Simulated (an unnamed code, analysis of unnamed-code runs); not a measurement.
Entries from a set of simulations; values are calculated unless marked as measured.

### LiTaF6 (R-3):V_Ta (0), patterns of moments

The cell holds 63 atoms: 8 Li, 7 Ta and 48 F. Its edges and angles: a = 11.134 Å, b = 11.134 Å, c = 11.134 Å, α = 60.0°, β = 60.0°, γ = 60.0°. It derives from LiTaF6 (space group R-3). Nearest the centre at fractional (0.500, 0.500, 0.500): F31 at 1.27 Å, F36 at 1.28 Å, F56 at 2.09 Å, F46 at 2.09 Å, F13 at 2.09 Å, F19 at 2.09 Å, Li41 at 3.93 Å, Li49 at 3.93 Å.

| Item | Value |
| --- | --- |
| method | plane-wave PAW DFT, PBEsol; single point of a defect supercell from a chosen pattern of moments, total moment held (and 1 further level or step) |
| program | unnamed code and analysis of the unnamed code runs 0.2.0 |
| settings of one run | cutoff 420 eV, 1×1×1 k-mesh, smearing width 0.01 eV, host energy dense -1852.67 eV/atom, host miss at planned k 0.00193862 eV/atom, planned k 1x1x1 Gamma-centred, pattern (0, 1, 0, 0), neighbours (30, 35, 55, 45), cell from the host's, relaxed in a run of its own |
| cost | 6 runs, 3.5 min in all on 4 threads of Arm Neoverse V2, shared host (the runs of this entry) |
| notes | The run is spin-polarised, with a total moment of 1.00 μB a cell (absolute 1.07). One k-point samples the zone, so gaps and level spacings can miss the band edges. Keep in mind: sampling at the zone centre alone can move energies of charged and open-shell states by tenths of an eV or more in cells of this size; PBEsol makes the gap too small and tends to spread out bound carriers; spin–orbit coupling, which can matter with heavy atoms, is left out; force components of up to 3.53 eV/Å remain in a run at the final settings. |
| lowest total moment (PBEsol) | 1 μB |
| next total moment (PBEsol) | 3 μB, 2.257 eV higher |

Under PBEsol the 6 starts end in 2 distinct energies; a total of 1 μB lies lowest, 2.257 eV under 3 μB. In the lowest state the spheres of these neighbours hold 0.57 of the 1 μB.

[Hosts, paths, dates, database ids (printed as entryN), source tags and the programs' standing remarks are cut or masked in the printed files.]
